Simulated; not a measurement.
# Bilayer T-CrTe2: surface electronic structure, part 2 of 4

Wanted: the bands by layer, the work function or ionisation potential, and valence spectra of bilayer T-CrTe2.

DFT, PBEsol, plane-wave PAW, default files, scalar-relativistic (the session's first sound run).

So far, work function, upper face (eV): step 3 (relaxing the atoms) 5.13.

In doubt: warnings of the run leave room for a lower electronic state, so energies may not be the lowest and differences between runs may mislead.

### 4. Layer-resolved bands, DOS and potential

This is the main run. States are solved along the surface zone's path and weighed by where they lie along the normal, since photoemission sees the top layers.

The input, input.yaml:

```yaml
crystal:
  lattice:
    - [3.8632595898, 0.0, 0.0]
    - [-1.9316297949, 3.3456809462, 0.0]
    - [0.0, 0.0, 24.2729875447]
  atoms:
    - { symbol: Te, position: [0.6666666667, 0.3333333333, 0.6752866726] }
    - { symbol: Cr, position: [0.0, 0.0, 0.6152509771], spin: 3.0 }
    - { symbol: Te, position: [0.3333333333, 0.6666666667, 0.5542122557] }
    - { symbol: Te, position: [0.6666666667, 0.3333333333, 0.4457877443] }
    - { symbol: Cr, position: [0.0, 0.0, 0.3847490229], spin: 3.0 }
    - { symbol: Te, position: [0.3333333333, 0.6666666667, 0.3247133274] }
magnetization:
  spin_polarized: true
kpoints:
  mp_grid: { grid: [12, 12, 1] }
scf:
  occupations: { method: fermi_dirac, width: 0.05 }
  n_extra_bands: 10
hamiltonian:
  xc: pbesol
  pseudopotentials: { kind: paw }
output:
  forces: true
  write_potential: true
  volumetric_format: []
  dos:
    projected: true
    de: 0.05
    e_range: [-30, 12]
    method: { smearing: { sigma: 0.15, scheme: gaussian } }
  eigenstates:
    kpoints:
      - [0.33333333, 0.33333333, 0.0]
      - [0.31666667, 0.31666667, 0.0]
      - [0.3, 0.3, 0.0]
      - [0.28333333, 0.28333333, 0.0]
      - [0.26666667, 0.26666667, 0.0]
      - [0.25, 0.25, 0.0]
      # [... 40 more points ...]
      - [0.36666667, 0.26666667, 0.0]
      - [0.35, 0.3, 0.0]
    e_range: [-8.0, 4.0]
    unfold:
      supercell_matrix: [[1, 0, 0], [0, 1, 0], [0, 0, 1]]
      layers:
        axis: 3
        edges: [0.159921, 0.415268, 0.415368, 0.584631, 0.584731, 0.840079]
```

Started as:

```console
$ dft run input.yaml --threads 4 --pin off --max-ram 14336MiB --backend cpu --events-out ev --progress --plain --runs-dir out
```

Numbers of over 12 decimals in the logs are rounded to 6 here.

The log of the run:

```text
[...]
Crystal: 6 atoms, lattice volume = 313.734 Å³
Basis set: ecut = 420 eV, 6165 PW (Γ), exchange–correlation on 54×54×360 points (8 copies of the dense FFT grid, shifted against one another)
Bands: 56, of which v1, the nominal top of the filled ones, is band 46 counted from 1 (45 counted from 0)
Symmetry: 12 space group operations
[...]
k-points: 19 of 144
[...]
Starting moments: Σ|m| = 6 μB on 2 of 6 sites
[...]
SCF iter   1: F=—  HF=-34306.714619 eV  |F-HF|=—  |Δ(HF+E_count)|=         —  Δρ=3.71e-2 (↑3.71e-2 ↓2.02e-2)  dr2=1.00e1  dr2_m=4.07e-1  M=4.583 μB ∫|m|=5.486 μB  β_m=0.30  ethr=3.10e-3  ⟨swp⟩=9.9  Hψ=9537  notcnv=0  defer=1
[...]
SCF iter  10: F=-34304.953159 eV  HF=-34304.953159 eV  |F-HF|=5.68e-9  |Δ(HF+E_count)|=   3.65e-9  Δρ=1.24e-6 (↑1.24e-6 ↓3.88e-7)  dr2=9.63e-9  dr2_m=7.96e-10  M=4.971 μB ∫|m|=6.646 μB  ethr=4.73e-11  ⟨swp⟩=15.6  Hψ=14896  notcnv=0
SCF 1 converged in 10 iterations: F = -34304.953159 eV  dr2 = 9.63e-9
[...]
SCF converged after 10 iterations
Magnetization: 4.9713 μB (48.4856 up, 43.5144 down)
Absolute magnetization: 6.6556 μB (∫|ρ↑−ρ↓|, with the PAW one-centre terms)
[...]
Per-site moments (μB) at R_I (Å): [(-0.121164, 1.099023), (2.643745, 1.099023), (-0.130941, 1.104548), (-0.130941, 1.104548), (2.643745, 1.099023), (-0.121164, 1.099023)]
Free energy (F): -34304.953159 eV
[...]
Internal energy: -34304.921388 eV  (E = F + TS)
E sigma→0 (E₀):  -34304.937273 eV
Entropy (-TS):   -0.031771 eV (-5.295 meV/atom)
Fermi energy:    2.391841 eV
[...]
--- Forces (eV/Å), atoms counted from 1 ---
  atom   1  Te     0.00000000     0.00000000     0.12608817
  atom   2  Cr    -0.00000000    -0.00000000     0.07456242
  atom   3  Te     0.00000000    -0.00000000     0.06810631
  atom   4  Te    -0.00000000     0.00000000    -0.06810631
  atom   5  Cr    -0.00000000     0.00000000    -0.07456242
  atom   6  Te    -0.00000000    -0.00000000    -0.12608817
  max |Σ_I F_I| component: 3.47e-18 eV/Å
--- Band table (eV; the first three rows and the last of 38) ---
  k-point 0 ↑: bands = [... 42 lower, 1.2521, 1.9012, 1.9072, 2.9853, 2.9853, 3.3495, 3.3495, 3.6657, ... 6 higher]
  k-point 1 ↑: bands = [... 42 lower, 1.3680, 1.7941, 1.8797, 2.5640, 2.9136, 3.0214, 3.3032, 3.8415, ... 6 higher]
  k-point 2 ↑: bands = [... 42 lower, 1.3824, 1.5762, 1.9238, 2.2780, 2.6301, 2.7010, 3.1112, 3.2755, ... 6 higher]
  k-point 18 ↓: bands = [... 42 lower, 1.3973, 1.3973, 3.9075, 3.9904, 4.3243, 4.3243, 4.4734, 4.4734, ... 6 higher]
```

The job ended after 39 s (4 threads of Arm Neoverse V2, shared host; peak memory 1.2 GiB; 2.5 min of CPU time).

Numbers from this step:

```
free energy                                    : -34304.9532 eV
energy at zero smearing                        : -34304.9373 eV
zero of energy                                 : Fermi level
share of occupied states in no projected shell : 0.0106 of the occupied states in the window
DOS at the Fermi level                         : 3.784 states/eV/cell
```

A(k,E), total, spin up over k along the path and E. Zero: Fermi level.

Ten even steps from '_' (0.0 eV⁻¹) to '@' (8.5 eV⁻¹), each cell a mean:
```
______________________......________________________________
__________........::--======--::::::::::::::::::::......____
--::::----::..::------::..::====----------::::::::::....::--
....::::::--==--::::....__......::......::::::::::--==--....
--::::::::......::::::::----::::........____________..::::--
__________....::::--====++====----::..______________________
......::::::--====----::..::--========--::..________........
++++==--==========--::------::----====++++++------====++++++
==++********++====================--====++##@@@@@@##**++++==
::::------::::::--++************==================------::::
++++==--::------==::..........::--::::--====----========++++
==========++++++==--------------==++++====++++++++++++======
::::::====--------==============------::::::::::::----::::::
::::--::::--------::::......::::--------::::......::::==--::
==--::::----::....______________....::::::............::--==
========--::........____________....::::::............::--==
......____________..............________::::::..::::----::..
____________________________________________..::....________
____________________________________________________________
____________________________________________________________
____________________________________________________________
____________________________________________________________
```
Columns: k along the path (Å⁻¹) from 0 to 2.57; rows upwards: E (eV) from -7.7 to 3.49.

A(k,E), total, spin dn over k along the path and E. Zero: Fermi level.

Ten even steps from '0' (0.02 eV⁻¹) to '9' (6.78 eV⁻¹), each cell a mean:
```
433443235654345544444444442234
455445664321012344443322235655
665556665432223456655432334566
788987666664445654445667778887
222222333468996544433333443222
000000012237974321112222100000
000000122355345322210000000000
000013335541013554322211100000
333432243432122323453333333333
233334324212321243246777643322
553344565567776556554455566555
124444333321112333311233443321
223433432211111123333210013322
453234322111111122232222222454
433333210000000001222211112234
555432111111111121133212222345
000000000001110000001333333210
000000000000000000000001000000
000000000000000000000000000000
000000000000000000000000000000
000000000000000000000000000000
000000000000000000000000000000
```
Columns: k along the path (Å⁻¹) from 0 to 2.57; rows upwards: E (eV) from -7.7 to 3.49.

A(k,E), top over k along the path and E. Zero: Fermi level.

Ten even steps from '_' (0.02 eV⁻¹) to '@' (4.57 eV⁻¹), each cell a mean:
```
::::::::::::....----------------::::::::--::::::::::::..::::
----------======------------------------------------======--
****++++++++++++**++==--::--==++++******++++==--====--==++**
**############**++++==------==++==----==++++****####%%##****
==----------::----==++**%%##++==--====--::::::::::--------==
________......::::--==******==------::............__________
......::::::--========--::--==========--::..________........
++==----==++++++++====--::----==++++++++++==--::----======++
++****####++++++==++++======++++====++****##@@@@@@%%##****++
----========----++++************++++==++**######**++====----
****========++**++==============++++====++====++++****++****
--==++++++++++**====----------====++++======++++++++++++==--
------++++==++========================------::::::::----::--
======----====----::::::::::::::------==--::::::::::--==++==
====------::::....______________....::::::::........::::--==
==------::::..........______..........::::::::::::::::::----
__..________________..........__________..::::::::::::::..__
____________________________________________......__________
____________________________________________________________
____________________________________________________________
____________________________________________________________
____________________________________________________________
```
Columns: k along the path (Å⁻¹) from 0 to 2.57; rows upwards: E (eV) from -7.7 to 3.49.

A(k,E), middle over k along the path and E. Zero: Fermi level.

Values in eV⁻¹, 12 rows by 16 columns, each cell a mean:
```
0.53 0.57 0.62 0.74 0.88 1.02 1.03 1.02 0.99 0.88 0.79 0.74 0.73 0.67 0.58 0.53
0.86 0.90 1.02 1.20 1.42 1.32 1.00 1.19 1.31 1.05 0.86 0.78 0.75 0.84 0.81 0.86
0.50 0.53 0.61 0.65 0.91 1.55 2.58 1.98 1.11 0.71 0.62 0.57 0.54 0.58 0.58 0.50
0.20 0.27 0.43 0.89 1.40 2.08 2.16 2.31 1.80 1.46 0.94 0.44 0.25 0.27 0.25 0.20
0.93 1.04 1.34 1.57 1.64 1.55 0.93 1.20 1.66 1.56 1.58 1.63 1.73 1.32 1.00 0.93
1.74 1.57 1.45 1.54 1.84 1.37 1.36 1.33 1.62 1.72 1.81 1.97 1.83 1.70 1.69 1.75
1.23 1.58 1.90 1.71 1.42 1.06 0.81 0.92 1.22 1.47 1.35 1.56 1.82 2.19 1.52 1.21
1.44 1.48 1.50 1.68 0.89 0.48 0.40 0.42 0.67 1.25 1.13 0.86 0.78 0.87 1.73 1.50
3.12 2.70 2.01 1.04 0.79 0.67 0.58 0.62 0.74 0.95 1.78 1.56 0.92 1.12 1.99 3.05
0.28 0.24 0.15 0.10 0.09 0.15 0.21 0.18 0.11 0.09 0.17 0.83 1.54 1.36 0.68 0.30
0.07 0.06 0.05 0.04 0.03 0.03 0.03 0.03 0.03 0.03 0.05 0.07 0.10 0.09 0.08 0.07
0.03 0.03 0.03 0.02 0.02 0.02 0.02 0.02 0.02 0.02 0.02 0.03 0.04 0.04 0.03 0.03
```
Columns: k along the path (Å⁻¹) from 0 to 2.57; rows upwards: E (eV) from -7.7 to 3.49.

Peaks of A(k,E) at the labelled points: for each region the eleven nearest the zero at most, each over 6 % of that point's highest, and the highest may be left out; weight and spread sum the levels within three half widths or 0.3 eV, so near peaks share levels. Peaks of the spectral function, the first 40 of 99 rows:

```csv
point,weight on,E (eV),A (1/eV),weight near the peak,rms spread of levels (eV)
K,total,-3.42,6.355,5,0.168
K,total,-2.78,5.35,2,0.028
K,total,-1.76,10.33,8,0.196
K,total,-1,9.662,4,0.005
K,total,-0.5,6.463,4,0.126
K,total,-0.28,6.106,4,0.126
K,total,1.32,6.083,4,0.137
K,total,1.54,6.305,6,0.265
K,total,2.08,9.365,6,0.124
K,total,2.62,5.761,4,0.196
K,total,3.2,4.865,2,0
K,top,-2.78,1.959,0.732,0.028
K,top,-2.18,2.622,2.033,0.187
K,top,-1.76,3.89,2.851,0.204
K,top,-1,3.921,1.621,0.006
K,top,-0.5,2.894,1.834,0.126
K,top,-0.28,2.758,1.834,0.126
K,top,1.32,2.624,1.754,0.138
K,top,1.56,2.807,2.657,0.264
K,top,2.06,4.179,2.602,0.121
K,top,2.62,2.541,1.641,0.195
K,top,3.2,1.974,0.803,0
K,middle,-4.36,5.385,3.809,0.156
K,middle,-3.8,1.793,2.419,0.314
K,middle,-3.42,1.298,0.941,0.176
K,middle,-2.78,1.432,0.535,0.028
K,middle,-1.98,3.041,2.295,0.171
K,middle,-1,1.815,0.755,0.004
K,middle,-0.5,0.672,0.33,0.126
K,middle,1.3,0.839,0.49,0.133
K,middle,2.22,1.392,0.991,0.225
K,middle,2.62,0.677,0.716,0.175
K,middle,3.2,0.916,0.394,0
Γ,total,-2.62,8.798,4,0.033
Γ,total,-1.74,8.378,4,0.064
Γ,total,-1.14,13.22,6,0.034
Γ,total,-0.5,5.489,2,0.003
Γ,total,0.58,10.88,9,0.173
Γ,total,0.9,13.08,14,0.269
Γ,total,1.2,13.22,10,0.17
```

The DOS has structure finer than the step of the table below, so its rows give means over 1 eV, whole bins alone (the curve runs from -14.5 to 4.28 eV). Peaks (eV: height): total -10.3: 8.86, -1.7: 8.65, -0.8: 9.62, 2.0: 11.0; Te 5p -4.3: 3.91, -3.4: 3.97, -2.5: 4.31, -1.7: 5.12; Cr 3d -2.4: 3.16, -1.6: 3.29, -0.8: 6.14, 2.0: 8.31; Te 5s -10.3: 7.95; Cr 4s -11.8: 0.402, -4.7: 0.275, -0.8: 0.129, 2.0: 0.184.

* holds the states left over by the projection beside any projected weight of its own. DOS against E, zero at the Fermi level; means over each step; values in states/eV/cell:

```csv
E (eV),total,Te 5p,Cr 3d,Te 5s,Cr 4s,Cr 4p*
-14,0,0,0,0,0,0
-13,0.116,0.00323,1.8e-4,0.0749,0.0376,5.6e-5
-12,1.23,0.0695,0.00881,0.847,0.298,0.00259
-11,3.56,0.171,0.115,3.03,0.225,0.0164
-10,3.10,0.0550,0.218,2.78,0.0323,0.0121
-9,0,0,0,0,0,0
-8,0,0,0,0,0,0
-7,0,0,0,0,0,0
-6,0.00128,9.1e-4,1.8e-4,1.7e-5,1.7e-4,7.9e-6
-5,2.03,1.56,0.235,0.0570,0.161,0.0166
-4,3.70,2.84,0.483,0.148,0.180,0.0455
-3,5.28,3.55,1.40,0.137,0.106,0.0840
-2,7.16,4.21,2.67,0.106,0.0572,0.115
-1,7.18,3.03,3.86,0.113,0.0712,0.0992
0,3.91,2.17,1.58,0.0434,0.0217,0.0917
1,2.88,0.919,1.76,0.0610,0.0329,0.113
2,7.12,1.99,4.74,0.0950,0.0873,0.207
3,4.03,1.59,2.11,0.109,0.0285,0.193
```

This run's widths, added to any smearing of the DOS itself: Gaussian 0.45 eV, Lorentzian 0.2 eV plus 0.03 an eV of depth. Table of intensity by binding energy, zero at the Fermi level; values in % of the maximum within 13 eV:

```csv
binding energy (eV),21.2 eV,60 eV,1486.7 eV,2984.3 eV,5414.7 eV
-1,2.63,2.19,2.24,1.81,1.41
0,34.6,29.4,27.9,22.1,16.8
1,87.5,92.0,67.3,51.6,39.2
2,94.2,62.5,79.4,64.8,49.7
3,73.4,35.8,65.6,54.9,42.7
4,49.9,15.7,50.4,43.8,34.6
5,24.9,7.81,28.1,24.9,19.8
6,2.81,1.25,3.53,3.16,2.63
7,1.20,0.761,2.25,2.09,1.89
8,0.768,0.800,2.83,2.75,2.63
9,0.732,1.63,6.69,6.64,6.56
10,3.08,14.2,59.3,59.2,59.2
11,3.42,13.4,71.4,72.1,72.2
12,-,3.78,25.6,26.0,26.0
13,-,0.920,5.88,5.98,5.97
14,-,0.382,1.92,1.92,1.90
```

Maxima picked by a test of local sharpness, so broad peaks and shoulders can be missing; peaks within 0.45 eV of a curve's cut are left out. Valence peaks, by row:

```csv
photon energy (eV),binding energy (eV),height (% of the maximum within 13 eV),main shell,its share (%)
21.2,10.5,5.041,Te 5p,41.98
21.2,4.25,50.87,Te 5p,91.92
21.2,1.75,100,Te 5p,78.01
21.2,0.8,90.38,Te 5p,62.01
60,10.4,22.86,Te 5s,73.97
60,0.8,100,Cr 3d,94.71
1487,10.45,100,Te 5s,96.39
1487,4.3,54.02,Te 5p,88.56
1487,1.75,82.84,Te 5p,86.26
1487,0.8,68.48,Te 5p,76.24
2984,10.45,100,Te 5s,97.32
2984,4.35,47.58,Te 5p,89.77
2984,1.8,67.19,Te 5p,92.61
2984,0.85,51.91,Te 5p,87.75
5415,10.45,100,Te 5s,97.98
5415,4.35,37.71,Te 5p,88.13
5415,1.8,51.47,Te 5p,92.92
```

The planar mean, electrostatic potential oscillates, so the rows of the table below give means over windows of 1 Å about each position, cut where the curve ends. Its maxima inside the range that stand out by 2 % of the span (Å: eV): 7.8: 1.05, 10.8: 0.872, 12.1: 2.29, 13.5: 0.872, 16.5: 1.05. Its minima: 7.3: -1.63, 9.3: -6.41, 11.5: -1.89, 12.8: -1.89, 15.0: -6.41, 17.0: -1.63.

From the Fermi level. The planar mean, electrostatic potential by z; means over each step:

```csv
z (Å),"planar mean, electrostatic potential (eV)"
0,5.13
1,5.13
2,5.13
3,5.13
4,5.13
5,5.11
6,4.74
7,0.758
8,-0.815
9,-5.97
10,-4.93
11,-0.465
12,1.01
13,-0.588
14,-3.33
15,-6.17
16,-2.30
17,-0.146
18,4.28
19,5.08
20,5.13
21,5.13
22,5.13
23,5.13
24,5.13
```

Shapes are the site's partial DOS without matrix elements, which overweights lines from ligand s bands. Intensity, Cr L-alpha against emission energy less the core level's binding energy, zero at the Fermi level; read off at these points:

```csv
emission energy less the core level's binding energy (eV),"intensity, Cr L-alpha (% of the unpolarised maximum)"
-14.50,0.154
-14.00,0.182
-13.50,0.226
-13.00,0.303
-12.50,0.467
-12.00,0.833
-11.50,1.70
-11.00,3.59
-10.50,5.65
-10.00,4.48
-9.50,1.91
-9.00,0.880
-8.50,0.640
-8.00,0.604
-7.50,0.653
-7.00,0.773
-6.50,1.01
-6.00,1.57
-5.50,3.39
-5.00,7.69
-4.50,12.3
-4.00,15.9
-3.50,23.9
-3.00,39.7
-2.50,59.6
-2.00,70.0
-1.50,80.4
-1.00,97.9
-0.82,99.7
-0.50,85.6
0.00,39.8
0.50,11.1
1.00,3.73
```

Window up to 4.3 eV. Shell moments, by row:

```csv
element,shell,occupied states an atom,centre of occupied part (eV),rms width of occupied part (eV),centre up to the window's top (eV),rms width up to the window's top (eV)
Te,5s,1.831,-10.14,2.298,-9.658,3.287
Te,5p,4.213,-2.646,1.781,-1.498,2.571
Cr,4s,0.5924,-7.486,4.226,-6.329,5.048
Cr,4p*,0.2235,-2.642,2.541,0.08012,2.995
Cr,3d,5.079,-1.957,1.934,-0.04218,2.493
```

[end of part 2 of 4]

[Logs are printed without paths, hosts, clocks, repeated set-up lines and the standing remarks that a program may print on its own settings, such as how far it seeks lower states.]

[Hosts, paths, dates, database ids (printed as entryN), source tags and the programs' standing remarks are cut or masked in the printed files.]

[Maps of the electrostatic potential energy from the program leave out the sawtooth potential of an applied field or a dipole correction, so their vacuum need not be flat; work functions include it.]
